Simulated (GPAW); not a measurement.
# TaN: optical spectrum from first principles

Aim: the dielectric function of TaN, and the optical constants that follow from it.

Method: DFT, PBE, plane-wave PAW (GPAW data sets), scalar-relativistic, RPA, optical limit, in GPAW 26.7.0.

**1. The structure**

The structure is hexagonal, space group P6/mmm (No. 191). Conventional cell: a = 5.191 Å, b = 5.191 Å, c = 2.908 Å, α = 90.00°, β = 90.00°, γ = 120.00°. Nearest to Ta lie 6 N at 2.09 Å. Ta has 6 N at 2.60 Å nearest. Nearest to N lie 6 Ta at 2.09 to 2.60 Å. Farther neighbours and most contacts between anions are not listed.

**2. Ground state**

The self-consistent density comes first; it also tells whether there is a gap, which decides the occupations and the need for a Drude term.

This step: DFT, PBE, plane-wave PAW (GPAW data sets), scalar-relativistic, ground state (GPAW 26.7.0).

The input, gs.py:

```python
from ase import Atoms
from ase.dft.bandgap import bandgap
from gpaw import GPAW, PW, FermiDirac

atoms = Atoms(['Ta', 'Ta', 'Ta', 'N', 'N', 'N'],
              cell=[[5.190999999974, 0.000000000000, 0.000000000000],
                    [-2.595499999987, 4.495537871022, 0.000000000000],
                    [0.000000000000, 0.000000000000, 2.908000000000]],
              scaled_positions=[[0.666666666667, 0.333333333333, 0.500000000000],
                                [0.333333333333, 0.666666666667, 0.500000000000],
                                [0.000000000000, 0.000000000000, 0.000000000000],
                                [0.000000000000, 0.500000000000, 0.000000000000],
                                [0.500000000000, 0.500000000000, 0.000000000000],
                                [0.500000000000, 0.000000000000, 0.000000000000]],
              pbc=[True, True, True])
atoms.calc = GPAW(mode=PW(500), xc='PBE', kpts={'size': (5, 5, 8), 'gamma': True},
                  occupations=FermiDirac(0.05), maxiter=150, txt='gs.txt')
print('energy (eV)', atoms.get_potential_energy())
print('Fermi level (eV)', atoms.calc.get_fermi_level())
print('valence electrons', atoms.calc.get_number_of_electrons())
print('gap (eV)', bandgap(atoms.calc, output=None)[0])
print('direct gap (eV)', bandgap(atoms.calc, direct=True, output=None)[0])
atoms.calc.write('gs.gpw')
```

Launch:

```console
OMP_NUM_THREADS=1 python gs.py
```

Numbers of over 12 decimals in the logs are rounded to 6 here.

The program printed:

```text
__  _  _
 | _ |_)|_||  |
 |__||  | ||/\| - 26.7.0

Versions:
  Python: 3.12.14
  ASE:    3.29.0
  Numpy:  2.5.5
  Scipy:  1.18.1
  Libxc:  7.0.0

Input parameters:
  mode=PW(ecut=500.0),
  kpts=MonkhorstPack(size=(5, 5, 8), gamma=True),
  maxiter=150,
  occupations=Occupations(name='fermi-dirac', width=0.05, fixmagmom=False),
  xc=XC(name='PBE')

Diagonalizing LCAO Hamiltonian
Converting LCAO to pw mode

            Ta
                 Ta
        N     N
          Ta    N

Atoms  # Å, Bohr magnetons
|   | symbol |         x |        y |        z |    initial magnetic moments |
| 0 |     Ta |  2.595500 | 1.498513 | 1.454000 | ( 0.0000,  0.0000,  0.0000) |
| 1 |     Ta | -0.000000 | 2.997025 | 1.454000 | ( 0.0000,  0.0000,  0.0000) |
| 2 |     Ta |  0.000000 | 0.000000 | 0.000000 | ( 0.0000,  0.0000,  0.0000) |
| 3 |      N | -1.297750 | 2.247769 | 0.000000 | ( 0.0000,  0.0000,  0.0000) |
| 4 |      N |  1.297750 | 2.247769 | 0.000000 | ( 0.0000,  0.0000,  0.0000) |
| 5 |      N |  2.595500 | 0.000000 | 0.000000 | ( 0.0000,  0.0000,  0.0000) |

Unit cell  # Å
| periodic |         x |        y |        z |  lengths |     angles |
|      yes |  5.191000 | 0.000000 | 0.000000 | 5.191000 |  90.000000 |
|      yes | -2.595500 | 4.495538 | 0.000000 | 5.191000 |  90.000000 |
|      yes |  0.000000 | 0.000000 | 2.908000 | 2.908000 | 120.000000 |

Number of symmetries: 24
Symmetry operations  # r_c * U_cc + t_c -> r_c
|    | kind |            matrix            |
|  0 |  σ   |  1, 1, 0,  0,-1, 0,  0, 0, 1 |
|  1 |  C2  |  1, 1, 0,  0,-1, 0,  0, 0,-1 |
|  2 |  C6  |  1, 1, 0, -1, 0, 0,  0, 0, 1 |
|  3 |  S6  |  1, 1, 0, -1, 0, 0,  0, 0,-1 |
|  4 |  E   |  1, 0, 0,  0, 1, 0,  0, 0, 1 |
|  5 |  σ   |  1, 0, 0,  0, 1, 0,  0, 0,-1 |
|  6 |  σ   |  1, 0, 0, -1,-1, 0,  0, 0, 1 |
|  7 |  C2  |  1, 0, 0, -1,-1, 0,  0, 0,-1 |
|  8 |  σ   |  0, 1, 0,  1, 0, 0,  0, 0, 1 |
|  9 |  C2  |  0, 1, 0,  1, 0, 0,  0, 0,-1 |
| 10 |  C3  |  0, 1, 0, -1,-1, 0,  0, 0, 1 |
| 11 |  S3  |  0, 1, 0, -1,-1, 0,  0, 0,-1 |
| 12 |  C6  |  0,-1, 0,  1, 1, 0,  0, 0, 1 |
| 13 |  S6  |  0,-1, 0,  1, 1, 0,  0, 0,-1 |
| 14 |  σ   |  0,-1, 0, -1, 0, 0,  0, 0, 1 |
| 15 |  C2  |  0,-1, 0, -1, 0, 0,  0, 0,-1 |
| 16 |  σ   | -1, 0, 0,  1, 1, 0,  0, 0, 1 |
| 17 |  C2  | -1, 0, 0,  1, 1, 0,  0, 0,-1 |
| 18 |  C2  | -1, 0, 0,  0,-1, 0,  0, 0, 1 |
| 19 |  i   | -1, 0, 0,  0,-1, 0,  0, 0,-1 |
| 20 |  C3  | -1,-1, 0,  1, 0, 0,  0, 0, 1 |
| 21 |  S3  | -1,-1, 0,  1, 0, 0,  0, 0,-1 |
| 22 |  σ   | -1,-1, 0,  0, 1, 0,  0, 0, 1 |
| 23 |  C2  | -1,-1, 0,  0, 1, 0,  0, 0,-1 |

BZ-sampling:
  Number of BZ points: 200
  Number of IBZ points: 25

  Monkhorst-Pack size: [5, 5, 8]
  Monkhorst-Pack shift: [0.0, 0.0, 0.0625]

K-points  # in reciprocal-cell coordinates
|     |                                coordinates |     weight |
|   0 | (  0.00000000,   0.00000000,   0.00000000) | 0.00500000 |
|   1 | (  0.00000000,   0.00000000,   0.12500000) | 0.01000000 |
|   2 | (  0.00000000,   0.00000000,   0.25000000) | 0.01000000 |
|   3 | (  0.00000000,   0.00000000,   0.37500000) | 0.01000000 |
|   4 | (  0.00000000,   0.00000000,   0.50000000) | 0.00500000 |
|   5 | (  0.20000000,   0.00000000,   0.00000000) | 0.03000000 |
|   6 | (  0.20000000,   0.00000000,   0.12500000) | 0.06000000 |
|   7 | (  0.20000000,   0.00000000,   0.25000000) | 0.06000000 |
|   8 | (  0.20000000,   0.00000000,   0.37500000) | 0.06000000 |
|   9 | (  0.20000000,   0.00000000,   0.50000000) | 0.03000000 |
| ... |                                            |            |
|  24 | (  0.40000000,   0.40000000,   0.50000000) | 0.03000000 |

Plane wave coefficients: 1763
Cutoff: 500.0 eV

Spin-components: 1 (collinear spins)
Bands:           37
Projectors:      33
Spin-degeneracy: 2
Datatype:        complex128

Parallelization:
  kpt:    1
  domain: 1
  band:   1

Density:
  Valence electrons: 54.0
  Components: 1
  Grid points: [27 27 15]
  Charge: 0.0  # |e|

Potential:
  Grid points: [27 27 15]

species:
  Ta:
    name:    Tantalum
    id:
    Z:       73.0
    valence: 13
    core:    60
    charge:  0.0  # [|e|]
    compensation charges:
      type: gauss
      rc: 0.42  # [Å]
      lmax: 2
    cutoffs:
      filter: 2.36  # [Å]
      core: 3.45  # [Å]
    projectors
    | kind |    occ | energy [eV] | rcut [Å] |
    |   5s |  2.000 |     -72.790 |    1.365 |
    |   6s |  2.000 |      -5.429 |    1.365 |
    |   5p |  6.000 |     -39.427 |    1.349 |
    |   6p |  0.000 |      -1.396 |    1.349 |
    |   5d |  3.000 |      -3.603 |    1.307 |
    |    d |        |      23.609 |    1.307 |

    Using partial waves for Ta as LCAO basis

  N:
    name:    Nitrogen
    id:
    Z:       7.0
    valence: 5
    core:    2
    charge:  0.0  # [|e|]
    compensation charges:
      type: gauss
      rc: 0.18  # [Å]
      lmax: 2
    cutoffs:
      filter: 1.11  # [Å]
      core: 0.96  # [Å]
    projectors
    | kind |    occ | energy [eV] | rcut [Å] |
    |   2s |  2.000 |     -18.583 |    0.603 |
    |   2p |  3.000 |      -7.089 |    0.529 |
    |    s |        |       8.629 |    0.603 |
    |    p |        |      20.123 |    0.529 |
    |    d |        |       0.000 |    0.577 |

    Using partial waves for N as LCAO basis

Reference energy: -1276962.488715  # eV

eigensolver:
  PPCG
  Converge bands: occupied
  niter=2

density mixing:
  MSR1-Mixer
  Pratt-step length: 0.05
  Maximum mixing coefficient: 0.75
  Old densities: 10
  SVD Regularization: 0.005
  Good broyden scale: 1.0
  Trust region scale: 1.0
  Backstep threshold: 4.0
  History deletion threshold: 6.0
  Fourier metric: weight=20.0, sigma=0.015

occupation numbers:
  Fermi-Dirac:
    width: 0.0500  # eV

poisson solver:
  ecut: 4000.0  # eV

xc functional:
  name: PBE with 2 nearest neighbor stencil

convergence criteria:
- Maximum [total energy] change in last 3 cyles: 0.0005 eV / valence electron
- Maximum integral of absolute [dens]ity change: 0.0001 electrons / valence electron
- Maximum integral of absolute [eigenst]ate change: 4e-08 eV^2 / valence electron
maximum number of iterations: 150

SCF iterations
|iter     |      energy | eigst |  dens |
|iter:   1||  -63.305449 | +0.16 |       |
|iter:   2||  -61.516144 | -1.29 | -0.90 |
|iter:   3||  -57.354507 | -0.04 | -0.96 |
|iter:   4||  -57.364408 | -2.28 | -1.63 |
|iter:   5||  -57.397072 | -2.45 | -1.87 |
|iter:   6||  -57.374344 | -2.85 | -2.13 |
|iter:   7||  -57.374715c| -4.22 | -2.79 |
|iter:   8||  -57.374798c| -5.41 | -3.26 |
|iter:   9||  -57.374800c| -6.43 | -3.86 |
|iter:  10||  -57.374800c| -7.64c| -4.67c|

Converged in 10 steps
SCF loop duration: 20.043 s (2.004 s/step)
Energy contributions relative to reference atoms: (reference = -1276962.488715)

Energy contributions:
  Kinetic:          49.149041
  Coulomb:         -49.514343
  Zero:             -0.569539
  External:          0.000000
  Xc:              -56.436100
  Entropy:          -0.007719
  Spinorbit:         0.000000
  ----------------------------
  Free energy:     -57.378660
  Extrapolated:    -57.374800

dipole moment: (-15.764577, -27.305049, -32.139018)  # |e|*Ang

Fermi level: 13.900
Eigenvalues  # (at kpt = [0.000, 0.000, 0.000])
| band index |      eig [eV] | occ [0-2] |
|          0 |       -55.253 |     2.000 |
|        ... |               |           |
|         20 |         8.321 |     2.000 |
|         21 |        10.697 |     2.000 |
|         22 |        10.845 |     2.000 |
|         23 |        10.845 |     2.000 |
|         24 |        11.356 |     2.000 |
|         25 |        11.822 |     2.000 |
|         26 |        12.643 |     2.000 |
|         27 |        12.643 |     2.000 |
|         28 |        14.697 |     0.000 |
|         29 |        14.698 |     0.000 |
|         30 |        15.122 |     0.000 |
|         31 |        16.015 |     0.000 |
|         32 |        16.015 |     0.000 |
|         33 |        16.956 |     0.000 |
|         34 |        17.132 |     0.000 |
|         35 |        17.567 |     0.000 |
|         36 |        17.567 |     0.000 |

No gap
No difference between direct/indirect transitions

--- standard output ---
energy (eV) -57.374800
Fermi level (eV) 13.899766
valence electrons 54.0
gap (eV) 0.0
direct gap (eV) 0.0
```

The job ended after 24 s (1 thread of Intel Xeon Platinum 8559C (Emerald Rapids), shared host; peak memory 0.19 GiB).

This step gave:

- energy: -57.3748 eV
- Fermi energy: 13.90 eV
- electrons: 54

There are states at the Fermi level within the smearing, so the occupations stay smeared and the carriers get a Drude term.

**3. Bands for the response**

The response needs many more empty bands than the density does.

This step: DFT, PBE, plane-wave PAW (GPAW data sets), scalar-relativistic, bands at fixed density (GPAW 26.7.0).

The input, nscf.py:

```python
from ase.dft.bandgap import bandgap
from gpaw import GPAW, FermiDirac

calc = GPAW('gs.gpw').fixed_density(kpts={'size': (12, 12, 12), 'gamma': True}, nbands=57, convergence={'bands': 51},
                                    occupations=FermiDirac(0.05), txt='nscf.txt')
print('gap (eV)', bandgap(calc, output=None)[0])
print('direct gap (eV)', bandgap(calc, direct=True, output=None)[0])
print('top band over the Fermi level (eV)', min(calc.get_eigenvalues(kpt=k)[50] for k in range(len(calc.get_ibz_k_points()))) - calc.get_fermi_level())
calc.write('full.gpw', mode='all')
```

Launch:

```console
OMP_NUM_THREADS=1 python nscf.py
```

The program printed:

```text
Diagonalizing LCAO Hamiltonian
Converting LCAO to pw mode
convergence criteria:
- Maximum integral of absolute [eigenst]ate change: 4e-08 eV^2 / valence electron
maximum number of iterations: 150

SCF iterations
|iter     |      energy | eigst |  dens |
|iter:   1||             | +1.62 |       |
|iter:   2||             | +0.84 |       |
|iter:   3||             | -0.09 |       |
|iter:   4||             | -0.88 |       |
|iter:   5||             | -1.81 |       |
|iter:   6||             | -2.59 |       |
|iter:   7||             | -3.48 |       |
|iter:   8||             | -4.28 |       |
|iter:   9||             | -5.11 |       |
|iter:  10||             | -5.90 |       |
|iter:  11||             | -6.82 |       |
|iter:  12||             | -7.54c|       |
SCF steps: 12
  __  _  _
 | _ |_)|_||  |
 |__||  | ||/\| - 26.7.0

Versions:
  Python: 3.12.14
  ASE:    3.29.0
  Numpy:  2.5.5
  Scipy:  1.18.1
  Libxc:  7.0.0

Input parameters:
  mode=PW(ecut=500.0),
  convergence={'bands': 51},
  gpts=array([27, 27, 15]),
  kpts=MonkhorstPack(size=(12, 12, 12), gamma=True),
  maxiter=150,
  nbands=57,
  occupations=Occupations(name='fermi-dirac', width=0.05, fixmagmom=False),
  parallel={},
  xc=XC(name='PBE')

--- standard output ---
gap (eV) 0.0
direct gap (eV) 0.0
top band over the Fermi level (eV) 14.801137
```

Run time: 2.9 min. Hardware: 1 thread; peak memory 0.45 GiB.

(Continued in part 2 of 2.)

[Machine, clock and banner lines and Python warnings are left out of the logs.]

[Logs are printed without paths, hosts, clocks, repeated set-up lines and the standing remarks that a program may print on its own settings, such as how far it seeks lower states.]

[Hosts, paths, dates, database ids (printed as entryN), source tags and the programs' standing remarks are cut or masked in the printed files.]
